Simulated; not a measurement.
**V_C-H in C (Fd-3m), charge −1**

Aim: the structure, spin and electronic states of V_C-H in C (Fd-3m) with charge −1. The model is a cell of 128 host atoms with 1 C taken out and 1 H put in.

Main program and level: unnamed code; plane-wave PAW DFT, PBEsol; relaxation and single points of a defect supercell at fixed charge in a uniform background.

## 1. Set-up

The cell holds 128 atoms: 127 C and 1 H. Its edges and angles: a = 10.052 Å, b = 10.052 Å, c = 10.052 Å, α = 60.0°, β = 60.0°, γ = 60.0°. It derives from C (space group Fd-3m). Nearest the centre at fractional (0.500, 0.500, 0.500): H128 at 0.44 Å, C85 at 1.54 Å, C54 at 1.54 Å, C84 at 1.54 Å, C78 at 1.54 Å, C53 at 2.51 Å, C55 at 2.51 Å, C83 at 2.51 Å. The cell carries charge −1.

Screening for the image-charge correction: ε∞ = 5.87, ε0 = 5.87, from a response run on this crystal (DFPT, PBEsol) at that run's own cell.

The cell's shortest repeat is 10.1 Å.

Spin is on, and the cell's moment is fixed at 2 μB.

## 2. Relaxation, PBEsol

Random displacements of about 0.05 Å break the site symmetry at the start, so that the relaxation can reach a distorted minimum if there is one. Forces are taken at one point at (¼, ¼, ¼). The cell holds 1 electron more than the neutral one, with a uniform background that keeps it neutral on the whole. The moment is locked at 2 μB to get this spin state; other moments, where tried, are runs of their own.

qm1_M2.relax/input.yaml reads:

```yaml
crystal:
  lattice:
    - [0.0, 7.10752372, 7.10752372]
    - [7.10752372, 0.0, 7.10752372]
    - [7.10752372, 7.10752372, 0.0]
  atoms:
    - { symbol: C, position: [0.0, 0.0, 0.0] }
    - { symbol: C, position: [0.0625, 0.0625, 0.0625] }
[... 19 atom lines left out ...]
    - { symbol: C, position: [0.0625, 0.5625, 0.5625] }
[... 1 atom line left out ...]
    - { symbol: C, position: [0.0625, 0.5625, 0.8125] }
[... 21 atom lines left out ...]
    - { symbol: C, position: [0.3125, 0.3125, 0.5625] }
    - { symbol: C, position: [0.25, 0.25, 0.75] }
    - { symbol: C, position: [0.3125, 0.3125, 0.8125] }
[... 3 atom lines left out ...]
    - { symbol: C, position: [0.3125, 0.5625, 0.3125] }
    - { symbol: C, position: [0.25, 0.5, 0.5] }
    - { symbol: C, position: [0.3125, 0.5625, 0.5625] }
    - { symbol: C, position: [0.25, 0.5, 0.75] }
    - { symbol: C, position: [0.3125, 0.5625, 0.8125] }
[... 2 atom lines left out ...]
    - { symbol: C, position: [0.25, 0.75, 0.25] }
    - { symbol: C, position: [0.3125, 0.8125, 0.3125] }
    - { symbol: C, position: [0.25, 0.75, 0.5] }
    - { symbol: C, position: [0.3125, 0.8125, 0.5625] }
    - { symbol: C, position: [0.25, 0.75, 0.75] }
[... 6 atom lines left out ...]
    - { symbol: C, position: [0.5625, 0.0625, 0.5625] }
[... 1 atom line left out ...]
    - { symbol: C, position: [0.5625, 0.0625, 0.8125] }
[... 3 atom lines left out ...]
    - { symbol: C, position: [0.5625, 0.3125, 0.3125] }
    - { symbol: C, position: [0.5, 0.25, 0.5] }
    - { symbol: C, position: [0.5625, 0.3125, 0.5625] }
    - { symbol: C, position: [0.5, 0.25, 0.75] }
    - { symbol: C, position: [0.5625, 0.3125, 0.8125] }
[... 1 atom line left out ...]
    - { symbol: C, position: [0.5625, 0.5625, 0.0625] }
    - { symbol: C, position: [0.5, 0.5, 0.25] }
    - { symbol: C, position: [0.5625, 0.5625, 0.3125] }
    - { symbol: C, position: [0.5625, 0.5625, 0.5625] }
    - { symbol: C, position: [0.5, 0.5, 0.75] }
    - { symbol: C, position: [0.5625, 0.5625, 0.8125] }
[... 1 atom line left out ...]
    - { symbol: C, position: [0.5625, 0.8125, 0.0625] }
    - { symbol: C, position: [0.5, 0.75, 0.25] }
    - { symbol: C, position: [0.5625, 0.8125, 0.3125] }
    - { symbol: C, position: [0.5, 0.75, 0.5] }
    - { symbol: C, position: [0.5625, 0.8125, 0.5625] }
[... 7 atom lines left out ...]
    - { symbol: C, position: [0.8125, 0.0625, 0.5625] }
[... 4 atom lines left out ...]
    - { symbol: C, position: [0.75, 0.25, 0.25] }
    - { symbol: C, position: [0.8125, 0.3125, 0.3125] }
    - { symbol: C, position: [0.75, 0.25, 0.5] }
    - { symbol: C, position: [0.8125, 0.3125, 0.5625] }
    - { symbol: C, position: [0.75, 0.25, 0.75] }
[... 2 atom lines left out ...]
    - { symbol: C, position: [0.8125, 0.5625, 0.0625] }
    - { symbol: C, position: [0.75, 0.5, 0.25] }
    - { symbol: C, position: [0.8125, 0.5625, 0.3125] }
    - { symbol: C, position: [0.75, 0.5, 0.5] }
[... 5 atom lines left out ...]
    - { symbol: C, position: [0.75, 0.75, 0.25] }
[... 5 atom lines left out ...]
    - { symbol: H, position: [0.446296, 0.517901, 0.517901] }
  host:
    repeats: [4, 4, 4]
    atoms:
      - { symbol: C, position: [0.0, 0.0, 0.0] }
      - { symbol: C, position: [0.25, 0.25, 0.25] }
total_charge: -1
basis:
  ecutwfc: 420
  xc_grid: 2
hamiltonian:
  xc: pbesol
  pseudopotentials: { kind: paw, paw: { folder: soft_1 }, xc_functional: pbe }
kpoints:
  mp_grid: { grid: [1, 1, 1], shift: [0.25, 0.25, 0.25] }
magnetization:
  spin_polarized: true
  initial_magnetization: 2
  spin_locking: { lock_magnetization: hard }
scf:
  occupations: { method: fixed }
  max_iter: 80
output:
  forces: true
  charged_corrections:
    epsilon: 5.87
    static_epsilon: 5.87
    defect_position: [0.5, 0.5, 0.5]
relax:
  f_tol: 0.02
  max_steps: 80
  random_displacement: { amplitude: 0.05, seed: 9201 }
checkpoint:
  write: "../qm1_M2.relax.run"
  compress: false
  write_wavefunctions: true
  write_every: 100000
```

Command:

```bash
> dft run input.yaml --threads 4 --pin off --max-ram 15073MiB --backend cpu --events-out ev --progress --plain --runs-dir out
```

Numbers of over 12 decimals in the logs are rounded to 6 here.

The log of the run:

```text
[... repeated set-up lines and file paths are left out, and long positions are rounded to six places ...]
Engine: dft, aarch64-unknown-linux-gnu
Pseudopotentials: kind: paw
Pseudopotential: C, paw, valence charge 4, recommended cutoff 420 eV (normal), soft_1/C.paw
Pseudopotential: H, paw, valence charge 1, recommended cutoff 420 eV (normal), soft_1/H.paw
Functional definition: PBEsol
  exchange = pbesol_x
  correlation = pbesol_c
Crystal: 128 atoms, lattice volume = 718.100 Å³
Basis set: ecut = 420 eV, 14163 PW (Γ), exchange–correlation on 144×144×144 points (8 copies of the dense FFT grid, shifted against one another)
Bands: 384, of which v1, the nominal top of the filled ones, is band 255 counted from 1 (254 counted from 0)
Symmetry: 1 space group operations
k-points: 1
Non-local potential: C, projectors of the file, l = 0: 2, l = 1: 2, l = 2: 1
Non-local potential: H, projectors of the file, l = 0: 2, l = 1: 1
PAW form: soft (Blöchl's): semilocal exchange-correlation on the pseudo side does not see the compensation charge
PAW frozen core: C, regenerated for the run's functional, and the local potential with it (the file was generated under x = pbe(κ = 0.804, μ = 0.219515), c = pbe(β = 0.066725))
PAW one-centre angular grid: C, 110 points (default); XC on 64 Gauss nodes
PAW one-centre angular grid: H, 110 points (default); XC on 64 Gauss nodes
Initial density: superposition of atomic densities (chi_scale 0.1, normalization cell)
Starting moments: Σ|m| = 2 μB on 128 of 128 sites
Initial wavefunctions: pseudopotential atomic-orbital guess
Functional: x = pbesol(κ = 0.804, μ = 0.123457), c = pbesol(β = 0.046)
SCF iter   1: F=—  HF=-31347.783761 eV  |F-HF|=—  |Δ(HF+E_count)|=         —  Δρ=7.08e-2 (↑7.08e-2 ↓7.02e-2)  dr2=9.86e1  dr2_m=5.51e-1  M=2.000 μB ∫|m|=2.004 μB  β_m=0.30  ethr=3.10e-3  ⟨swp⟩=4.0  Hψ=2602  notcnv=0  defer=240
preconditioner: auto → Resta (q_TF=auto, 2.577 Å⁻¹)  ε∞=4.3  [insulator: Δε(μ)=1.052 eV  Ē_g=17.200 eV  n_scr=180 (ndim 8)  ℏωp=31.3 eV  f_vac=0.000  ε∞_Penn≈4.3]
spin=Collinear: Resta preconditioning applied to the charge; magnetization (m = ρ↑ − ρ↓) channel mixes plain (no charge-response kernel on spin).
SCF iter   2: F=—  HF=-31330.173126 eV  |F-HF|=—  |Δ(HF+E_count)|=    1.76e1  Δρ=5.12e-2 (↑5.12e-2 ↓5.10e-2)  dr2=5.24e1  dr2_m=3.04e-1  M=2.000 μB ∫|m|=2.013 μB  β_m=0.65  ethr=3.10e-3  ⟨swp⟩=3.0  Hψ=1303  notcnv=0  defer=249
SCF iter   3: F=—  HF=-31310.114928 eV  |F-HF|=—  |Δ(HF+E_count)|=    2.01e1  Δρ=3.77e-3 (↑3.77e-3 ↓3.73e-3)  dr2=1.71e-1  dr2_m=7.62e-4  M=2.000 μB ∫|m|=2.135 μB  β_m=0.77  ethr=3.10e-3  ⟨swp⟩=2.5  Hψ=1058  notcnv=0  defer=252
SCF iter   4: F=—  HF=-31310.251173 eV  |F-HF|=—  |Δ(HF+E_count)|=   1.36e-1  Δρ=1.20e-3 (↑1.17e-3 ↓1.20e-3)  dr2=2.09e-2  dr2_m=1.24e-4  M=2.000 μB ∫|m|=2.156 μB  β_m=0.86  ethr=3.34e-5  ⟨swp⟩=3.5  Hψ=1300  notcnv=0  defer=254
SCF iter   5: F=—  HF=-31310.265760 eV  |F-HF|=—  |Δ(HF+E_count)|=   1.46e-2  Δρ=1.95e-4 (↑1.95e-4 ↓1.92e-4)  dr2=9.65e-4  dr2_m=8.81e-6  M=2.000 μB ∫|m|=2.166 μB  β_m=0.82  ethr=4.10e-6  ⟨swp⟩=2.0  Hψ=974  notcnv=0  defer=254
SCF iter   6: F=—  HF=-31310.265125 eV  |F-HF|=—  |Δ(HF+E_count)|=   6.35e-4  Δρ=5.46e-5 (↑4.58e-5 ↓5.46e-5)  dr2=4.38e-5  dr2_m=1.36e-6  M=2.000 μB ∫|m|=2.168 μB  β_m=0.85  ethr=1.89e-7  ⟨swp⟩=2.5  Hψ=1022  notcnv=0  defer=246
SCF iter   7: F=—  HF=-31310.265145 eV  |F-HF|=—  |Δ(HF+E_count)|=   2.01e-5  Δρ=2.16e-5 (↑1.59e-5 ↓2.16e-5)  dr2=9.55e-6  dr2_m=2.93e-7  M=2.000 μB ∫|m|=2.169 μB  β_m=0.78  ethr=1.96e-9  ⟨swp⟩=4.5  Hψ=1868  notcnv=0
SCF iter   8: F=-31310.265145 eV  HF=-31310.265145 eV  |F-HF|=4.48e-8  |Δ(HF+E_count)|=   1.98e-7  Δρ=3.47e-6 (↑3.47e-6 ↓3.37e-6)  dr2=2.12e-7  dr2_m=1.94e-8  M=2.000 μB ∫|m|=2.169 μB  ethr=1.87e-9  ⟨swp⟩=3.5  Hψ=1524  notcnv=0
SCF 1 converged in 8 iterations: F = -31310.265145 eV  dr2 = 2.12e-7
  greatest PAW one-centre occupation: 0.677 electrons in one spin orbital (limit 2), on the C atom at site 77 (counted from 0), in its partial waves of l = 0
relax step   1: F+E_penalty+E_count = -31310.26514537 eV  Δ(F+E_penalty+E_count) = +0.000e0 eV  max|allowed force component| = 4.553e0 eV/Å  Δτ_max = 0.0000 Å  (8 SCF iters, dr2 threshold 1.00e-5 eV, accepted)
[... the SCF cycles and remarks between the steps are left out from here to the last step ...]
relax step   2: F+E_penalty+E_count = -31316.56510708 eV  Δ(F+E_penalty+E_count) = -6.300e0 eV  max|allowed force component| = 1.890e0 eV/Å  Δτ_max = 0.0989 Å  (5 SCF iters, dr2 threshold 1.00e-4 eV, accepted)
relax step   3: F+E_penalty+E_count = -31318.00796348 eV  Δ(F+E_penalty+E_count) = -1.443e0 eV  max|allowed force component| = 3.133e-1 eV/Å  Δτ_max = 0.0416 Å  (5 SCF iters, dr2 threshold 1.00e-4 eV, accepted)
relax step   4: F+E_penalty+E_count = -31318.04354836 eV  Δ(F+E_penalty+E_count) = -3.558e-2 eV  max|allowed force component| = 1.154e-1 eV/Å  Δτ_max = 0.0092 Å  (4 SCF iters, dr2 threshold 6.14e-6 eV, accepted)
relax step   5: F+E_penalty+E_count = -31318.04363510 eV  Δ(F+E_penalty+E_count) = -8.674e-5 eV  max|allowed force component| = 7.328e-2 eV/Å  Δτ_max = 0.0129 Å  (5 SCF iters, dr2 threshold 8.32e-7 eV, accepted)
relax step   6: F+E_penalty+E_count = -31318.04431285 eV  Δ(F+E_penalty+E_count) = -6.778e-4 eV  max|allowed force component| = 1.094e-2 eV/Å  Δτ_max = 0.0087 Å  (4 SCF iters, dr2 threshold 7.28e-7 eV, accepted)
iter 1 solved again at ethr=2.35e-11 eV; its pass at ethr=3.10e-3 eV (dr2=1.20e-7 eV) is discarded
SCF iter   1: F=—  HF=-31318.044313 eV  |F-HF|=—  |Δ(HF+E_count)|=         —  Δρ=3.22e-6 (↑2.70e-6 ↓3.22e-6)  dr2=1.20e-7  dr2_m=7.41e-9  M=2.000 μB ∫|m|=2.204 μB  β_m=0.30  ethr=2.35e-11  ⟨swp⟩=1.0  Hψ=1718  notcnv=0  defer=241
iter 2 did not close the SCF: its close was put off for a magnetic moment that had not settled (scf_convergence_deferred on its scf_iter line)
SCF iter   2: F=-31318.044313 eV  HF=-31318.044313 eV  |F-HF|=5.37e-9  |Δ(HF+E_count)|=   3.42e-9  Δρ=2.26e-6 (↑1.94e-6 ↓2.26e-6)  dr2=5.45e-8  dr2_m=3.79e-9  M=2.000 μB ∫|m|=2.204 μB  β_m=0.61  ethr=1.96e-11  ⟨swp⟩=2.0  Hψ=1532  notcnv=0
SCF iter   3: F=-31318.044313 eV  HF=-31318.044313 eV  |F-HF|=4.37e-10  |Δ(HF+E_count)|=   1.22e-8  Δρ=5.36e-7 (↑4.09e-7 ↓5.36e-7)  dr2=3.10e-9  dr2_m=3.30e-10  M=2.000 μB ∫|m|=2.204 μB  ethr=1.07e-11  ⟨swp⟩=2.0  Hψ=1550  notcnv=0
SCF 7 converged in 3 iterations: F = -31318.044313 eV  dr2 = 3.10e-9
relax step   7: F+E_penalty+E_count = -31318.04431288 eV  Δ(F+E_penalty+E_count) = -2.645e-8 eV  max|allowed force component| = 1.097e-2 eV/Å  Δτ_max = 0.0000 Å  (3 SCF iters, accepted)
NSCF: frozen V_eff on 1 k-points
the band table was solved once a step of the walk had ended and its energy, with any forces and stress, was formed, with the checks that follow a solve (3727 applications of the Hamiltonian). They found nothing against the state; [...]
SCF converged after 3 iterations
Magnetization: 2.0000 μB (256.0000 up, 254.0000 down)
Absolute magnetization: 2.2060 μB (∫|ρ↑−ρ↓|, with the PAW one-centre terms)
Spin contamination: 0.0064 ħ² per cell (⟨S²⟩ above its minimum at these occupations)
Per-site moments (μB) at R_I (Å): [(-0.000125091, 0.634680), (0.00074805, 0.634550), (-0.000131077, 0.634479), [... 125 left out ...]
Free energy (F): -31318.044313 eV
Harris-Foulkes:  -31318.044313 eV  (|F-HF|=4.37e-10)
Internal energy: -31318.044313 eV  (E = F + TS)
E sigma→0 (E₀):  -31318.044313 eV
Fermi energy:    14.972716 (↑ 14.972716, ↓ 14.383786) eV
--- Per-component energies (eV) ---
  E_band       = 2228.545271
  E_kinetic    = 11490.160587
  E_local      = -7137.367102  (includes V_loc(G=0)·N_el)
  E_nonlocal   = 2922.910865
  E_hartree    = 1723.372550
  E_xc         = -6049.456192
  E_vxc        = -7496.082861  (∫ρ·V_xc dr)
  E_paw        = -12206.890316  (= ΣΔE_a)
  E_vpaw       = -997.822889  (= ΣTr[D̂ρ^β])
  E_aug_tail   = 0.001530  (compensation charges beyond the density's cutoff)
  E_ewald      = -22063.455996
  E_core_change = 2.679762  (= ΣΔE_core)
  E_smearing   = -0.000000  (= −TS)
  E_closure    = 0.000000  (closes the sum)
  E_deformation_potential = -21.680979  (in the stress; not in F)
  Σ components = -31318.044313   (vs F -31318.044313, Δ=0.00e0)
--- Forces (eV/Å), atoms counted from 1 ---
  atom   1  C      0.00016719     0.00003333     0.00004803
  atom   2  C     -0.00039366     0.00089447     0.00001766
  [... 50 atoms left out ...]
  atom  53  C     -0.00021220     0.00421884     0.00042247
  atom  54  C     -0.00205108    -0.01096740    -0.00761101
  atom  55  C     -0.00313438     0.00310056    -0.00073037
  [... 5 atoms left out ...]
  atom  61  C     -0.00021760     0.00005036    -0.00398489
  [... 15 atoms left out ...]
  atom  77  C     -0.00097074     0.00069224    -0.00212439
  atom  78  C      0.00227604    -0.00064088     0.00055409
  atom  79  C     -0.00118192     0.00007885    -0.00124444
  [... 4 atoms left out ...]
  atom  84  C     -0.00366538    -0.00458366     0.00187808
  atom  85  C     -0.00172514    -0.00013854    -0.00077549
  [... 42 atoms left out ...]
  atom 128  H      0.00066579     0.00867014     0.00749644
  max |Σ_I F_I| component: 1.74e-5 eV/Å
--- Charged-cell corrections in eV (Makov–Payne, q = -1.000 e, ε = 5.870) ---
  F (periodic)     = -31318.044313  (uncorrected; the corrections below are reported, never added to it)
  E_corr1          = +0.395605  (monopole, q²α_M/2εL)
  F Makov-Payne    = -31317.648708  (F + E_corr1; no measured alignment; for a localised charge, not one spread in a band: unchecked)
  no potential alignment in this run, which stands beside a crystal: run the host's input off dft write-host-input, and read the two finished runs by dft place-levels (neither reads a slab, a wire or a sheet, whose cell leaves a vacuum)
--- Band table (eV) ---
  k-point 0 ↑: bands = ["-8.1955", "-7.3299", "-6.7784", "-6.7777", [... 376 left out ...] "24.3452", "24.3620", "24.3854", "24.3985"]
  k-point 0 ↓: bands = ["-8.1841", "-7.3190", "-6.7698", "-6.7670", [... 376 left out ...] "24.3537", "24.3693", "24.4015", "24.4143"]
--- Relaxed structure (7 steps of the walk, 7 accepted, 0 SCFs on fresh bases) ---
  F+E_penalty+E_count = -31318.04431288 eV   max|allowed force component| = 1.097e-2 eV/Å
  atoms:
    - { symbol: C, position: [-2.3966637592136742e-5, 0.000307, -0.000370] }
    - { symbol: C, position: [0.062525, 0.062910, 0.062230] }
    [... 50 atoms left out ...]
    - { symbol: C, position: [0.246345, 0.501533, 0.500845] }
    - { symbol: C, position: [0.297888, 0.567552, 0.566888] }
    - { symbol: C, position: [0.246479, 0.501437, 0.750732] }
    [... 5 atoms left out ...]
    - { symbol: C, position: [0.246504, 0.751405, 0.500743] }
    [... 15 atoms left out ...]
    - { symbol: C, position: [0.500722, 0.251434, 0.500092] }
    - { symbol: C, position: [0.569654, 0.298463, 0.566144] }
    - { symbol: C, position: [0.500682, 0.251406, 0.747700] }
    [... 4 atoms left out ...]
    - { symbol: C, position: [0.569643, 0.566806, 0.297834] }
    - { symbol: C, position: [0.569628, 0.566161, 0.565478] }
    [... 42 atoms left out ...]
    - { symbol: H, position: [0.429508, 0.523516, 0.522839] }
```

The job ended after 2.5 min (4 threads of Arm Neoverse V2, shared host; peak memory 3.2 GiB; 9.7 min of CPU time).

Step by step:

| step | energy less that of the first step (eV) | largest force component (eV/Å) |
| --- | --- | --- |
| 1 | 0.0000 | 4.5529 |
| 2 | -6.3000 | 1.8901 |
| 3 | -7.7428 | 0.3133 |
| 4 | -7.7784 | 0.1154 |
| 5 | -7.7785 | 0.0733 |
| 6 | -7.7792 | 0.0109 |
| 7 | -7.7792 | 0.0110 |

The atoms that moved most (Å, from the sites as typed, ahead of the random displacement, the mean shift of all atoms taken out):

| atom | dx | dy | dz | length |
| --- | --- | --- | --- | --- |
| H128 | 0.074 | -0.081 | -0.081 | 0.137 |
| C78 | -0.075 | 0.080 | -0.051 | 0.120 |
| C84 | -0.074 | -0.050 | 0.080 | 0.120 |
| C54 | 0.066 | -0.070 | -0.070 | 0.119 |
| C85 | 0.046 | 0.075 | 0.075 | 0.116 |
| C53 | 0.016 | -0.017 | -0.017 | 0.029 |
| C55 | 0.015 | -0.017 | -0.016 | 0.028 |
| C61 | 0.014 | -0.016 | -0.017 | 0.027 |

The largest force component ends at 0.0110 eV/Å, within the tolerance of 0.02 eV/Å. The energy fell by 7.78 eV, counted from the randomly displaced start.

The atoms nearest to the centre after the run:

| atom | distance (Å) |
| --- | --- |
| H128 | 0.579 |
| C85 | 1.652 |
| C78 | 1.654 |
| C54 | 1.659 |
| C84 | 1.659 |
| C86 | 2.493 |
| C79 | 2.494 |
| C77 | 2.494 |
| C92 | 2.496 |
| C83 | 2.498 |
| C90 | 2.501 |
| C116 | 2.512 |
| C108 | 2.512 |
| C114 | 2.516 |
| C55 | 2.534 |
| C61 | 2.538 |

Neighbours of the added atoms: H128: C54 1.08, C84 1.93, C78 1.93 Å.

(Continued in part 2 of 2.)

[Logs are printed without paths, hosts, clocks, repeated set-up lines and the standing remarks that a program may print on its own settings, such as how far it seeks lower states.]

[Hosts, paths, dates, database ids (printed as entryN), source tags and the programs' standing remarks are cut or masked in the printed files.]

[A defect's name tells the site on which it was built; relaxed atoms can leave that site.]

[For some hosts the program warned that the k-mesh of the response run may be too coarse for force constants and the static dielectric constant; such warnings are not shown here.]
